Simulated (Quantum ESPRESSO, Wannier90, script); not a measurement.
# TB2J couplings of GaFe3 against self-consistent energies, part 2 of 2

How well do couplings taken about one state of GaFe3 predict the energy of another order?

Quantum ESPRESSO, Wannier90 and TB2J; PBE, plane waves, collinear spins.

So far. Step 2 (Self-consistent run): The run ends ferromagnetic, in the typed pattern.

**8. Order with parallel moments +++**

Level of this step: PBE plane-wave DFT, collinear spins, PseudoDojo norm-conserving scalar-relativistic potentials (Quantum ESPRESSO).

Each order is converged on its own, with no rigid moments, to test what the couplings predict.

order.in reads:

```
&control
  calculation = 'scf', prefix = 'w', outdir = './tmp', pseudo_dir = './pseudo'
/
&system
  ibrav = 0, nat = 4, ntyp = 2
  ecutwfc = 77
  occupations = 'smearing', smearing = 'fd', degauss = 0.003675
  nspin = 2
  starting_magnetization(2) = 0.262
/
&electrons
  conv_thr = 1e-07, mixing_beta = 0.25, mixing_mode = 'local-TF', electron_maxstep = 100
/
CELL_PARAMETERS angstrom
 0.00000000 2.89159400 2.89159400
 2.89159400 0.00000000 2.89159400
 2.89159400 2.89159400 0.00000000
ATOMIC_SPECIES
 Ga 1.0 Ga.upf
 Fe 1.0 Fe.upf
ATOMIC_POSITIONS crystal
 Ga 0.00000000 0.00000000 0.00000000
 Fe 0.50000000 0.50000000 0.50000000
 Fe 0.75000000 0.75000000 0.75000000
 Fe 0.25000000 0.25000000 0.25000000
K_POINTS automatic
 9 9 9 0 0 0
```

Launch:

```
$ OMP_NUM_THREADS=1 mpirun -n 4 pw.x -nk 4 -in order.in > order.out
```

The log of the run:

```text
[excerpt: banner, timings and solver notes left out]
[banner, memory and clock lines left out]
     bravais-lattice index     =            0
     lattice parameter (alat)  =       7.7277  a.u.
     unit-cell volume          =     326.3161 (a.u.)^3
     number of atoms/cell      =            4
     number of atomic types    =            2
     number of electrons       =        61.00
[...]
xc contribution           =    -148.76650820 Ry
     ewald contribution        =    -621.82303938 Ry
     total magnetization       =     6.75 Bohr mag/cell
     absolute magnetization    =     7.38 Bohr mag/cell
     convergence has been achieved in  12 iterations
     XML data file, charge density, pseudopotentials, collected wavefunctions
                                        0.00s GPU  (     789 calls)
                                        0.00s GPU  (     789 calls)
[key lines of the parts left out:]
!    total energy              =    -904.99535008 Ry
the Fermi energy is    17.6550 ev
```

The job ended after 61 s (4 MPI ranks of Arm Neoverse V1, shared host; 4.1 min of CPU time).

The typed signs were kept, and the largest moment is 2.49 μB.

**9. Order antiferro q=(0,0,1/2) +−+−+−**

The next order is run with the same settings on a mesh of roughly like spacing.

order.in reads:

```
&control
  calculation = 'scf', prefix = 'w', outdir = './tmp', pseudo_dir = './pseudo'
/
&system
  ibrav = 0, nat = 8, ntyp = 3
  ecutwfc = 77
  occupations = 'smearing', smearing = 'fd', degauss = 0.003675
  nspin = 2
  starting_magnetization(2) = 0.262
  starting_magnetization(3) = -0.262
/
&electrons
  conv_thr = 1e-07, mixing_beta = 0.25, mixing_mode = 'local-TF', electron_maxstep = 100
/
CELL_PARAMETERS angstrom
 0.00000000 2.89159400 2.89159400
 2.89159400 0.00000000 2.89159400
 5.78318800 5.78318800 0.00000000
ATOMIC_SPECIES
 Ga 1.0 Ga.upf
 Fe1 1.0 Fe.upf
 Fe2 1.0 Fe.upf
ATOMIC_POSITIONS crystal
 Ga 0.00000000 0.00000000 0.00000000
 Ga 0.00000000 0.00000000 0.50000000
 Fe1 0.50000000 0.50000000 0.25000000
 Fe2 0.50000000 0.50000000 0.75000000
 Fe1 0.75000000 0.75000000 0.37500000
 Fe2 0.75000000 0.75000000 0.87500000
 Fe1 0.25000000 0.25000000 0.12500000
 Fe2 0.25000000 0.25000000 0.62500000
K_POINTS automatic
 10 10 5 0 0 0
```

The log of the run:

```text
[excerpt: banner, timings and solver notes left out]
[banner, memory and clock lines left out]
     bravais-lattice index     =            0
     lattice parameter (alat)  =       7.7277  a.u.
     unit-cell volume          =     652.6323 (a.u.)^3
     number of atoms/cell      =            8
     number of atomic types    =            3
     number of electrons       =       122.00
[...]
xc contribution           =    -297.39465412 Ry
     ewald contribution        =   -1243.64607875 Ry
     total magnetization       =     0.00 Bohr mag/cell
     absolute magnetization    =    13.75 Bohr mag/cell
     convergence has been achieved in  15 iterations
     XML data file, charge density, pseudopotentials, collected wavefunctions
                                        0.00s GPU  (    1929 calls)
                                        0.00s GPU  (    1929 calls)
[key lines of the parts left out:]
!    total energy              =   -1809.95527930 Ry
the Fermi energy is    17.7441 ev
```

The job ended after 10 min (4 MPI ranks).

The typed signs were kept, and the largest moment is 2.52 μB.

**10. Order antiferro q=(0,1/2,1/2) +−+−+−**

The next order is run with the same settings on a mesh of roughly like spacing.

This run holds the same structure in another cell (b 4.089 → 8.179 Å, c 8.179 → 7.083 Å, α 60.0 → 30.0°, β 60.0 → 54.7°).

order.in reads:

```
&control
  calculation = 'scf', prefix = 'w', outdir = './tmp', pseudo_dir = './pseudo'
/
&system
  ibrav = 0, nat = 8, ntyp = 3
  ecutwfc = 77
  occupations = 'smearing', smearing = 'fd', degauss = 0.003675
  nspin = 2
  starting_magnetization(2) = 0.262
  starting_magnetization(3) = -0.262
/
&electrons
  conv_thr = 1e-07, mixing_beta = 0.25, mixing_mode = 'local-TF', electron_maxstep = 100
/
CELL_PARAMETERS angstrom
 0.00000000 2.89159400 2.89159400
 5.78318800 0.00000000 5.78318800
 5.78318800 2.89159400 2.89159400
ATOMIC_SPECIES
 Ga 1.0 Ga.upf
 Fe1 1.0 Fe.upf
 Fe2 1.0 Fe.upf
ATOMIC_POSITIONS crystal
 Ga 0.00000000 0.00000000 0.00000000
 Ga 0.00000000 0.50000000 0.00000000
 Fe1 0.50000000 0.00000000 0.50000000
 Fe2 0.50000000 0.50000000 0.50000000
 Fe1 0.75000000 0.00000000 0.75000000
 Fe2 0.75000000 0.50000000 0.75000000
 Fe1 0.25000000 0.00000000 0.25000000
 Fe2 0.25000000 0.50000000 0.25000000
K_POINTS automatic
 9 9 9 0 0 0
```

The log of the run:

```text
[excerpt: banner, timings and solver notes left out]
[banner, memory and clock lines left out]
     bravais-lattice index     =            0
     lattice parameter (alat)  =       7.7277  a.u.
     unit-cell volume          =     652.6323 (a.u.)^3
     number of atoms/cell      =            8
     number of atomic types    =            3
     number of electrons       =       122.00
[...]
xc contribution           =    -297.28476877 Ry
     ewald contribution        =   -1243.64607875 Ry
     total magnetization       =    -0.00 Bohr mag/cell
     absolute magnetization    =    12.78 Bohr mag/cell
     convergence has been achieved in  15 iterations
     XML data file, charge density, pseudopotentials, collected wavefunctions
                                        0.00s GPU  (    4194 calls)
                                        0.00s GPU  (    4194 calls)
[key lines of the parts left out:]
!    total energy              =   -1809.91526907 Ry
the Fermi energy is    17.7181 ev
```

Run time: 30 min. Hardware: 4 MPI ranks.

The typed signs were kept, and the largest moment is 2.46 μB.

**11. Prediction against energy**

With E = −Σ J e·e over ordered pairs, the couplings give each order's energy by summing J times the product of the signs. Wavevectors q are fractions of the reciprocal vectors of the primitive cell. Both columns are counted from the first order, in meV a magnetic atom.

| order | largest moment (μB) | self-consistent | from the couplings |
| --- | --- | --- | --- |
| ferro +++ | 2.49 | 0.0 | 0.0 |
| antiferro q=(0,0,1/2) +−+−+− | 2.52 | 80.3 | 242.8 |
| antiferro q=(0,1/2,1/2) +−+−+− | 2.46 | 171.0 | 230.3 |

**12. What came out**

* energy of antiferro q=(0,0,1/2) +−+−+− above the first order: 80.3 meV self-consistent, 242.8 meV from the couplings
* energy of antiferro q=(0,1/2,1/2) +−+−+− above the first order: 171.0 meV self-consistent, 230.3 meV from the couplings

What this shows: For antiferro q=(0,0,1/2) +−+−+− the couplings predict 242.8 meV and the self-consistent runs give 80.3 meV, a ratio of 3.02. For antiferro q=(0,1/2,1/2) +−+−+− the couplings predict 230.3 meV and the self-consistent runs give 171.0 meV, a ratio of 1.35. Of the orders run, ferro +++ lies lowest. The couplings were taken on one mesh alone. Bonds that symmetry makes equal differ by up to 96 % of the largest coupling, so the Wannier model or TB2J's handling of it breaks the symmetry, and the couplings are unreliable; the predicted energies can change with the choice among symmetry-equal directions of an order. The couplings reach to 7.5 Å, describe small rotations about one state, and rest on the on-site splitting alone; TB2J also has known faults with misplaced Wannier centres. Other orders than these were not tried.

[Logs and program files are shortened in this print: banners, set-up blocks, solver, clock and traceback lines can be left out without a mark of their own.]

[Logs are printed without paths, hosts, clocks, repeated set-up lines and the standing remarks that a program may print on its own settings, such as how far it seeks lower states.]

[Hosts, paths, dates, database ids (printed as entryN), source tags and the programs' standing remarks are cut or masked in the printed files.]

[Where a cell is said to come from a database of computed structures, the database is the Materials Project.]

[Lattice constants of own cells that a recipe calls measured were typed without a cited source.]

[This study's Quantum ESPRESSO runs used version 7.5.]
